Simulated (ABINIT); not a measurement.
# SiC (P6_3mc): a self-consistent loop beyond G0W0, cycle by cycle, part 2 of 2

Wanted: G0W0 and self-consistent gaps of SiC (P6_3mc), with the cost of the cycles.

ABINIT 10.8.3; PBE and many-body steps on it, plane waves. Known limits of the many-body steps: not at the basis limit; coarse k mesh.

So far. Step 5 (evGW0, cycle 1): Against G0W0 in ABINIT (3×3×2 mesh, 142 bands, screening to 130.6 eV, Godby-Needs plasmon pole), the gap moves by +0.067 eV. This first cycle still uses the starting levels; it takes the full correction, at all points of the mesh, and its linearised value is 3.591 eV, which differs from the one-shot value, so the two runs differ in points or set-up as well. Step 6 (evGW0, cycle 2): Against the cycle before, the gap moves by −0.024 eV.

### 7. evGW0, cycle 3

Level of this step: evGW0 on PBE, plane waves, norm-conserving pseudopotentials (ABINIT).

run.abi reads:

```
acell 3*1.0 Angstrom
rprim 
  3.075694149693 -0.000000000023 0.000000000000
  -1.537847074826 2.663629267917 0.000000000000
  0.000000000000 0.000000000000 10.070646480000
ntypat 2
znucl 14 6
natom 8
typat 1 1 1 1 2 2 2 2
xred 
  0.666666666667 0.333333333333 0.937841980000
  0.333333333333 0.666666666667 0.437841980000
  0.000000000000 0.000000000000 0.687894380000
  0.000000000000 0.000000000000 0.187894380000
  0.666666666667 0.333333333333 0.749802590000
  0.333333333333 0.666666666667 0.249802590000
  0.000000000000 0.000000000000 0.500460050000
  0.000000000000 0.000000000000 0.000460050000
pp_dirpath "pseudos"
pseudos "Si.upf, C.upf"
ecut 37
ngkpt 3 3 2
nshiftk 1
shiftk 0 0 0
kptopt 1
chksymbreak 0
istwfk *1
occopt 1
irdwfk 1
optdriver 4
nband 142
gwcalctyp 10
ecutsigx 37
symsigma 1
nkptgw 6
kptgw 
  0.0000000000 0.0000000000 0.0000000000
  0.3333333333 0.0000000000 0.0000000000
  0.3333333333 0.3333333333 0.0000000000
  0.0000000000 0.0000000000 0.5000000000
  0.3333333333 0.0000000000 0.5000000000
  0.3333333333 0.3333333333 0.5000000000
bdgw 
  1 24
  1 24
  1 24
  1 24
  1 24
  1 24
ecuteps 4.8
irdscr 1
ppmodel 1
irdqps 1
indata_prefix "in"
outdata_prefix "out"
tmpdata_prefix "tmp"
```

Started as:

```bash
OMP_NUM_THREADS=1 mpirun -n 4 abinit run.abi > log
```

Numbers of over 12 decimals in the logs are rounded to 6 here.

The program printed:

```text
.Version 10.8.3 of ABINIT. v10.8.2 released Aug 2026.

 Symmetries : space group P6_3 m c (#186); Bravais hP (primitive hexag.)
[... echo of the input left out ...]
== DATASET  1 ==================================================================
-   mpi_nproc: 4, omp_nthreads: 1 (-1 if OMP is not activated)

--- !DatasetInfo
iteration_state: {dtset: 1, }
dimensions: {natom: 8, nkpt: 6, mband: 142, nsppol: 1, nspinor: 1, nspden: 1, mpw: 6030, }
cutoff_energies: {ecut:  37.0, pawecutdg:  -1.0, }
[...]
.  kptgw no:  4; Maximum DeltaE = (   0.020   0.000) for band index: 20
.  kptgw no:  5; Maximum DeltaE = (   0.025  -0.000) for band index: 23
.  kptgw no:  6; Maximum DeltaE = (   0.029   0.000) for band index: 24

== END DATASET(S) ==============================================================
================================================================================

 -outvars: echo values of variables after computation  --------
           etotal      0.0000000000E+00
            nband         142
             nkpt           6
          spgroup         186
 [... the other variables as echoed above ...]

 Calculation completed.
```

Wall time 91 s (4 MPI ranks of AMD EPYC 9R45, shared host); peak memory 1.5 GiB; 6.1 min of CPU time.

This step gave:

| Item | Value |
| --- | --- |
| quasiparticle gap on the mesh | 3.662 eV |
| gap of the density functional on the mesh | 3.011 eV |
| k of the valence top | 0, 0, 0 |
| k of the conduction bottom | 0.3333, 0, 0 |
| least direct quasiparticle gap on the computed points | 4.681 eV |

Against the cycle before, the gap moves by −0.005 eV.

### 8. Screening, 3×3×2 mesh, 142 bands, screening to 130.6 eV

This step: RPA screening on PBE, plane waves, norm-conserving pseudopotentials.

Edit run.abi of step 7 so:

```diff
@@ -29,26 +29,13 @@
 irdwfk 1
-optdriver 4
+optdriver 3
 nband 142
+ecuteps 4.8
+inclvkb 2
+awtr 1
+symchi 1
 gwcalctyp 10
-ecutsigx 37
-symsigma 1
-nkptgw 6
-kptgw 
-  0.0000000000 0.0000000000 0.0000000000
-  0.3333333333 0.0000000000 0.0000000000
-  0.3333333333 0.3333333333 0.0000000000
-  0.0000000000 0.0000000000 0.5000000000
-  0.3333333333 0.0000000000 0.5000000000
-  0.3333333333 0.3333333333 0.5000000000
-bdgw 
-  1 24
-  1 24
-  1 24
-  1 24
-  1 24
-  1 24
-ecuteps 4.8
-irdscr 1
-ppmodel 1
-irdqps 1
+mbpt_sciss 0.898 eV
+nqptdm 1
+qptdm 
+  0 0 0
 indata_prefix "in"
```

The program printed:

```text
.Version 10.8.3 of ABINIT. v10.8.2 released Aug 2026.

 Symmetries : space group P6_3 m c (#186); Bravais hP (primitive hexag.)
[... echo of the input left out ...]
== DATASET  1 ==================================================================
-   mpi_nproc: 4, omp_nthreads: 1 (-1 if OMP is not activated)

--- !DatasetInfo
iteration_state: {dtset: 1, }
dimensions: {natom: 8, nkpt: 6, mband: 142, nsppol: 1, nspinor: 1, nspden: 1, mpw: 6030, }
cutoff_energies: {ecut:  37.0, pawecutdg:  -1.0, }
electrons: {nelect:   3.20000000E+01, charge:   0.00000000E+00, occopt:   1.00000000E+00, tsmear:   1.00000000E-02, }

 SCREENING: Calculation of the susceptibility and dielectric matrices

 Based on a program developped by R.W. Godby, V. Olevano, G. Onida, and L. Reining.
 Incorporated in ABINIT by V. Olevano, G.-M. Rignanese, and M. Torrent.
.Using double precision arithmetic ; gwpc =  8

[... cell and pseudopotentials left out ...]
--------------------------------------------------------------------------------

 ==== K-mesh for the wavefunctions ====
 Number of points in the irreducible wedge :     6
[... list of points left out ...]
 Together with 12 symmetry operations and time-reversal symmetry
 yields    18 points in the full Brillouin Zone.

 ==== Q-mesh for the screening function ====
 Number of points in the irreducible wedge :     6
[... list of points left out ...]
 Together with 12 symmetry operations and time-reversal symmetry
 yields    18 points in the full Brillouin Zone.

 setmesh: FFT mesh size selected  =    20x   20x   72
          total number of points  =        28800

 vcoul_init : cutoff-mode = AUXILIARY_FUNCTION
 q-points for optical limit:   1
     1)      0.000010    0.000020    0.000030

 Dielectric matrix will be calculated only for some
 selected q points provided by the user through the input variables
 nqptdm and qptdm

- screening: taking advantage of time-reversal symmetry
- Maximum band index for partially occupied states nbvw = 16
- Remaining bands to be divided among processors   nbcw = 126
- Number of bands treated by each node ~31

 rdqps: reading QP wavefunctions of the previous step
        looking for file in_QPS
 file not found, 1st iteration initialized with KS eigenelements

 screening : performing a first self-consistency
 update of the energies in W by a scissor operator
 applying a scissor operator of [eV] :   0.898

 Number of electrons calculated from density =   32.0000; Expected =   32.0000
 average of density, n =  0.057475
 r_s =    1.6075
 omega_plasma =   23.1257 [eV]

 calculating chi0 at frequencies [eV] :
  1    0.000000E+00    0.000000E+00
  2    0.000000E+00    2.312571E+01

--------------------------------------------------------------------------------
  q-point number  1        q = ( 0.000000, 0.000000, 0.000000) [r.l.u.]
--------------------------------------------------------------------------------
[... chi0 elements left out ...]
 For q-point:  0.000010 0.000020 0.000030
  dielectric constant =   8.5543
  dielectric constant without local fields =   9.2835

  Average fulfillment of the sum rule on Im[epsilon] for q-point    1 :     87.57  [%]
[... wings left out ...]
== END DATASET(S) ==============================================================
================================================================================

 -outvars: echo values of variables after computation  --------
           etotal      0.0000000000E+00
            nband         142
             nkpt           6
          spgroup         186
 [... the other variables as echoed above ...]

 Calculation completed.
```

Run time: 9.6 s. Hardware: 4 MPI ranks; peak memory 1.1 GiB.

Numbers from this step:

```
ε∞ with local fields, on this mesh, along the program's q direction : 8.554
the same without local fields                                       : 9.284
plasma frequency                                                    : 23.13 eV
plane waves in the screening matrix                                 : 265
```

This screening uses the functional's bands under a rigid shift, the mean opening of the cycle before.

### 9. Screening, 3×3×2 mesh, 142 bands, screening to 130.6 eV

This step: RPA screening on PBE from quasiparticle energies, plane waves, norm-conserving pseudopotentials.

Edit run.abi of step 8 so:

```diff
@@ -35,7 +35,11 @@
 symchi 1
+irdqps 1
 gwcalctyp 10
-mbpt_sciss 0.898 eV
-nqptdm 1
+nqptdm 5
 qptdm 
-  0 0 0
+  0.3333333333 0.0000000000 0.0000000000
+  0.3333333333 0.3333333333 0.0000000000
+  0.0000000000 0.0000000000 0.5000000000
+  0.3333333333 0.0000000000 0.5000000000
+  0.3333333333 0.3333333333 0.5000000000
 indata_prefix "in"
```

mrgscr.stdin reads:

```
2
merged
q0_SCR
out_SCR
1
```

Started as:

```bash
OMP_NUM_THREADS=1 mpirun -n 4 abinit run.abi > log; mrgscr < mrgscr.stdin
```

The program printed:

```text
.Version 10.8.3 of ABINIT. v10.8.2 released Aug 2026.

 Symmetries : space group P6_3 m c (#186); Bravais hP (primitive hexag.)
[... echo of the input left out ...]
== DATASET  1 ==================================================================
-   mpi_nproc: 4, omp_nthreads: 1 (-1 if OMP is not activated)

--- !DatasetInfo
iteration_state: {dtset: 1, }
dimensions: {natom: 8, nkpt: 6, mband: 142, nsppol: 1, nspinor: 1, nspden: 1, mpw: 6030, }
cutoff_energies: {ecut:  37.0, pawecutdg:  -1.0, }
[...]
q-point number  1        q = ( 0.333333, 0.000000, 0.000000) [r.l.u.]
--------------------------------------------------------------------------------
[... chi0 elements left out ...]
  Average fulfillment of the sum rule on Im[epsilon] for q-point    2 :     83.34  [%]

--------------------------------------------------------------------------------
  q-point number  2        q = ( 0.333333, 0.333333, 0.000000) [r.l.u.]
--------------------------------------------------------------------------------
[... chi0 elements left out ...]
  Average fulfillment of the sum rule on Im[epsilon] for q-point    3 :     80.68  [%]

 [... 3 further q-points ...]
```

Wall time 7.2 s (4 MPI ranks); peak memory 0.92 GiB.

This step gave:

| Quantity | Value |
| --- | --- |
| plasma frequency | 23.13 eV |
| plane waves in the screening matrix | 265 |

This screening reads the quasiparticle levels of the cycle before.

### 10. evGW, cycle 1

This step: evGW on PBE, plane waves, norm-conserving pseudopotentials.

Edit run.abi of step 9 so:

```diff
@@ -29,12 +29,10 @@
 irdwfk 1
-optdriver 3
+optdriver 4
 nband 142
-ecuteps 4.8
-inclvkb 2
-awtr 1
-symchi 1
-irdqps 1
 gwcalctyp 10
-nqptdm 5
-qptdm 
+ecutsigx 37
+symsigma 1
+nkptgw 6
+kptgw 
+  0.0000000000 0.0000000000 0.0000000000
   0.3333333333 0.0000000000 0.0000000000
@@ -44,2 +42,13 @@
   0.3333333333 0.3333333333 0.5000000000
+bdgw 
+  1 24
+  1 24
+  1 24
+  1 24
+  1 24
+  1 24
+ecuteps 4.8
+irdscr 1
+ppmodel 1
+irdqps 1
 indata_prefix "in"
```

Started as:

```bash
OMP_NUM_THREADS=1 mpirun -n 4 abinit run.abi > log
```

The program printed:

```text
.Version 10.8.3 of ABINIT. v10.8.2 released Aug 2026.

 Symmetries : space group P6_3 m c (#186); Bravais hP (primitive hexag.)
[... echo of the input left out ...]
== DATASET  1 ==================================================================
-   mpi_nproc: 4, omp_nthreads: 1 (-1 if OMP is not activated)

--- !DatasetInfo
iteration_state: {dtset: 1, }
dimensions: {natom: 8, nkpt: 6, mband: 142, nsppol: 1, nspinor: 1, nspden: 1, mpw: 6030, }
cutoff_energies: {ecut:  37.0, pawecutdg:  -1.0, }
[...]
.  kptgw no:  4; Maximum DeltaE = (  -0.172   0.001) for band index:  2
.  kptgw no:  5; Maximum DeltaE = (  -0.189   0.015) for band index:  1
.  kptgw no:  6; Maximum DeltaE = (  -0.139   0.011) for band index:  1

== END DATASET(S) ==============================================================
================================================================================

 -outvars: echo values of variables after computation  --------
           etotal      0.0000000000E+00
            nband         142
             nkpt           6
          spgroup         186
 [... the other variables as echoed above ...]

 Calculation completed.
```

Wall time 91 s (4 MPI ranks); peak memory 1.5 GiB; 6.1 min of CPU time.

Numbers from this step:

| Item | Value |
| --- | --- |
| quasiparticle gap on the mesh | 3.767 eV |
| gap of the density functional on the mesh | 3.011 eV |
| k of the valence top | 0, 0, 0 |
| k of the conduction bottom | 0.3333, 0, 0 |
| least direct quasiparticle gap on the computed points | 4.797 eV |

Against G0W0 in ABINIT (3×3×2 mesh, 142 bands, screening to 130.6 eV, Godby-Needs plasmon pole), the gap moves by +0.143 eV.

### 11. Screening, 3×3×2 mesh, 142 bands, screening to 130.6 eV

This step: RPA screening on PBE, plane waves, norm-conserving pseudopotentials.

Edit run.abi of step 10 so:

```diff
@@ -29,26 +29,13 @@
 irdwfk 1
-optdriver 4
+optdriver 3
 nband 142
+ecuteps 4.8
+inclvkb 2
+awtr 1
+symchi 1
 gwcalctyp 10
-ecutsigx 37
-symsigma 1
-nkptgw 6
-kptgw 
-  0.0000000000 0.0000000000 0.0000000000
-  0.3333333333 0.0000000000 0.0000000000
-  0.3333333333 0.3333333333 0.0000000000
-  0.0000000000 0.0000000000 0.5000000000
-  0.3333333333 0.0000000000 0.5000000000
-  0.3333333333 0.3333333333 0.5000000000
-bdgw 
-  1 24
-  1 24
-  1 24
-  1 24
-  1 24
-  1 24
-ecuteps 4.8
-irdscr 1
-ppmodel 1
-irdqps 1
+mbpt_sciss 1.017 eV
+nqptdm 1
+qptdm 
+  0 0 0
 indata_prefix "in"
```

The program printed:

```text
.Version 10.8.3 of ABINIT. v10.8.2 released Aug 2026.

 Symmetries : space group P6_3 m c (#186); Bravais hP (primitive hexag.)
[... echo of the input left out ...]
== DATASET  1 ==================================================================
-   mpi_nproc: 4, omp_nthreads: 1 (-1 if OMP is not activated)

--- !DatasetInfo
iteration_state: {dtset: 1, }
dimensions: {natom: 8, nkpt: 6, mband: 142, nsppol: 1, nspinor: 1, nspden: 1, mpw: 6030, }
cutoff_energies: {ecut:  37.0, pawecutdg:  -1.0, }
[...]
[... chi0 elements left out ...]
 For q-point:  0.000010 0.000020 0.000030
  dielectric constant =   8.4459
  dielectric constant without local fields =   9.1578

  Average fulfillment of the sum rule on Im[epsilon] for q-point    1 :     88.18  [%]
[... wings left out ...]
== END DATASET(S) ==============================================================
================================================================================

 -outvars: echo values of variables after computation  --------
           etotal      0.0000000000E+00
            nband         142
             nkpt           6
          spgroup         186
 [... the other variables as echoed above ...]

 Calculation completed.
```

Elapsed: 9.3 s, on 4 MPI ranks; peak memory 1.1 GiB; 37 s of CPU time.

Numbers from this step:

- ε∞ with local fields, on this mesh, along the program's q direction: 8.446
- the same without local fields: 9.158
- plasma frequency: 23.13 eV
- plane waves in the screening matrix: 265

This screening uses the functional's bands under a rigid shift, the mean opening of the cycle before.

### 12. Screening, 3×3×2 mesh, 142 bands, screening to 130.6 eV

This step: RPA screening on PBE from quasiparticle energies, plane waves, norm-conserving pseudopotentials.

Edit run.abi of step 11 so:

```diff
@@ -35,7 +35,11 @@
 symchi 1
+irdqps 1
 gwcalctyp 10
-mbpt_sciss 1.017 eV
-nqptdm 1
+nqptdm 5
 qptdm 
-  0 0 0
+  0.3333333333 0.0000000000 0.0000000000
+  0.3333333333 0.3333333333 0.0000000000
+  0.0000000000 0.0000000000 0.5000000000
+  0.3333333333 0.0000000000 0.5000000000
+  0.3333333333 0.3333333333 0.5000000000
 indata_prefix "in"
```

mrgscr.stdin is that of step 9.

Started as:

```bash
OMP_NUM_THREADS=1 mpirun -n 4 abinit run.abi > log; mrgscr < mrgscr.stdin
```

The program printed:

```text
.Version 10.8.3 of ABINIT. v10.8.2 released Aug 2026.

 Symmetries : space group P6_3 m c (#186); Bravais hP (primitive hexag.)
[... echo of the input left out ...]
== DATASET  1 ==================================================================
-   mpi_nproc: 4, omp_nthreads: 1 (-1 if OMP is not activated)

--- !DatasetInfo
iteration_state: {dtset: 1, }
dimensions: {natom: 8, nkpt: 6, mband: 142, nsppol: 1, nspinor: 1, nspden: 1, mpw: 6030, }
cutoff_energies: {ecut:  37.0, pawecutdg:  -1.0, }
[...]
q-point number  1        q = ( 0.333333, 0.000000, 0.000000) [r.l.u.]
--------------------------------------------------------------------------------
[... chi0 elements left out ...]
  Average fulfillment of the sum rule on Im[epsilon] for q-point    2 :     83.83  [%]

--------------------------------------------------------------------------------
  q-point number  2        q = ( 0.333333, 0.333333, 0.000000) [r.l.u.]
--------------------------------------------------------------------------------
[... chi0 elements left out ...]
  Average fulfillment of the sum rule on Im[epsilon] for q-point    3 :     81.09  [%]

 [... 3 further q-points ...]
```

Run time: 7.2 s. Hardware: 4 MPI ranks; peak memory 0.92 GiB; 28 s of CPU time.

Numbers from this step:

- plasma frequency: 23.13 eV
- plane waves in the screening matrix: 265

This screening reads the quasiparticle levels of the cycle before.

### 13. evGW, cycle 2

This step: evGW on PBE, plane waves, norm-conserving pseudopotentials.

Edit run.abi of step 12 so:

```diff
@@ -29,12 +29,10 @@
 irdwfk 1
-optdriver 3
+optdriver 4
 nband 142
-ecuteps 4.8
-inclvkb 2
-awtr 1
-symchi 1
-irdqps 1
 gwcalctyp 10
-nqptdm 5
-qptdm 
+ecutsigx 37
+symsigma 1
+nkptgw 6
+kptgw 
+  0.0000000000 0.0000000000 0.0000000000
   0.3333333333 0.0000000000 0.0000000000
@@ -44,2 +42,13 @@
   0.3333333333 0.3333333333 0.5000000000
+bdgw 
+  1 24
+  1 24
+  1 24
+  1 24
+  1 24
+  1 24
+ecuteps 4.8
+irdscr 1
+ppmodel 1
+irdqps 1
 indata_prefix "in"
```

Started as:

```bash
OMP_NUM_THREADS=1 mpirun -n 4 abinit run.abi > log
```

The program printed:

```text
.Version 10.8.3 of ABINIT. v10.8.2 released Aug 2026.

 Symmetries : space group P6_3 m c (#186); Bravais hP (primitive hexag.)
[... echo of the input left out ...]
== DATASET  1 ==================================================================
-   mpi_nproc: 4, omp_nthreads: 1 (-1 if OMP is not activated)

--- !DatasetInfo
iteration_state: {dtset: 1, }
dimensions: {natom: 8, nkpt: 6, mband: 142, nsppol: 1, nspinor: 1, nspden: 1, mpw: 6030, }
cutoff_energies: {ecut:  37.0, pawecutdg:  -1.0, }
[...]
.  kptgw no:  4; Maximum DeltaE = (  -0.022  -0.011) for band index:  5
.  kptgw no:  5; Maximum DeltaE = (   0.012   0.014) for band index:  2
.  kptgw no:  6; Maximum DeltaE = (   0.002   0.016) for band index:  1

== END DATASET(S) ==============================================================
================================================================================

 -outvars: echo values of variables after computation  --------
           etotal      0.0000000000E+00
            nband         142
             nkpt           6
          spgroup         186
 [... the other variables as echoed above ...]

 Calculation completed.
```

Wall time 92 s (4 MPI ranks); peak memory 1.5 GiB.

This step gave:

| Property | Result |
| --- | --- |
| quasiparticle gap on the mesh | 3.774 eV |
| gap of the density functional on the mesh | 3.011 eV |
| k of the valence top | 0, 0, 0 |
| k of the conduction bottom | 0.3333, 0, 0 |
| least direct quasiparticle gap on the computed points | 4.805 eV |

Against the cycle before, the gap moves by +0.007 eV.

### 14. Side by side

Times are wall times on 4 MPI ranks of AMD EPYC 9R45, shared host, good to a factor of about two. A run's time includes the screening step that it read.

| run | mesh | bands | screening cutoff (eV) | DFT gap (eV) | gap on the mesh (eV) | direct (eV) | ε∞ used | time |
| --- | --- | --- | --- | --- | --- | --- | --- | --- |
| G0W0 | 3×3×2 | 142 | 130.6 | 3.011 | 3.624 | 4.592 | 9.49 | 23 s |
| evGW0, cycle 1 | 3×3×2 | 142 | 130.6 | 3.011 | 3.691 | 4.740 | 9.49 | 1.8 min |
| evGW0, cycle 2 | 3×3×2 | 142 | 130.6 | 3.011 | 3.667 | 4.680 | 9.49 | 1.8 min |
| evGW0, cycle 3 | 3×3×2 | 142 | 130.6 | 3.011 | 3.662 | 4.681 | 9.49 | 1.8 min |
| evGW, cycle 1 | 3×3×2 | 142 | 130.6 | 3.011 | 3.767 | 4.797 | 8.55 | 1.8 min |
| evGW, cycle 2 | 3×3×2 | 142 | 130.6 | 3.011 | 3.774 | 4.805 | 8.45 | 1.8 min |

### 15. What came out

- G0W0: 3.624 eV
- evGW0, cycle 1: 3.691 eV
- evGW0, cycle 2: 3.667 eV
- evGW0, cycle 3: 3.662 eV
- evGW, cycle 1: 3.767 eV
- evGW, cycle 2: 3.774 eV
- known limits: not at the basis limit; coarse k mesh

**Reading.** Only the bands that the input lists are updated; the others, empty or deep, keep the functional's energies or take a rigid shift. The evGW loop starts from the last levels of evGW0, so its cycles and time come on top of those. evGW0 ends at 3.66 eV, +0.04 eV from G0W0, after 3 cycles that took 4.6 min beside the first screening; the last moved the gap by 0.005 eV. evGW ends at 3.77 eV, +0.15 eV from G0W0, after 2 cycles that took 3.6 min beside the first screening; the last moved the gap by 0.007 eV. The first cycle of evGW0 takes the full correction, without the factor Z, so it overshoots the one-shot value. Against experiment, by evGW, cycle 2: the gap of 3.77 eV lies +0.57 eV from the measured 3.2 eV (kind not stated, quoted 2020); the gap of 3.77 eV lies +0.49 eV from the measured 3.285 eV (kind not stated, quoted 2018); the gap of 3.77 eV lies +0.51 eV from the measured 3.26 eV (kind not stated, quoted 2023). These are gaps on the mesh, at modest bands and cutoff. The calculation has static nuclei and no excitons; a measured gap holds zero-point and thermal motion, which mostly lowers it. Bands and cutoff are finite, so the gap is not at the basis limit. The miss can reach some tenths of an eV and take either sign; the mesh is an error of its own. A denser mesh or path gives a starting gap of 2.23 eV: the GW mesh misses a band edge, so its gaps are not the fundamental one. The 3×3×2 mesh is coarse for this cell, which bears on the long-range parts of exchange and screening. In the updated screening the q = 0 part is built from Kohn-Sham bands under a rigid shift, the other q from the quasiparticle levels.

[Paths, hosts, dates, memory and timing lines, banners, echoed tables and standing remarks are left out of the program output.]

[Logs are printed without paths, hosts, clocks, repeated set-up lines and the standing remarks that a program may print on its own settings, such as how far it seeks lower states.]

[Runs of the session that timed out or met a known fault of the program may be left out.]

[Hosts, paths, dates, database ids (printed as entryN), source tags and the programs' standing remarks are cut or masked in the printed files.]

[G0W0 gaps are taken among the corrected bands and points alone; a level outside them can change the order at an edge.]

[Where the unnamed code stands beside ABINIT at settings called matched, ABINIT's density can come from a denser mesh and the files from another edition; pairs whose starting gaps differed by over 0.03 eV were left out, so agreement reads better than it is.]
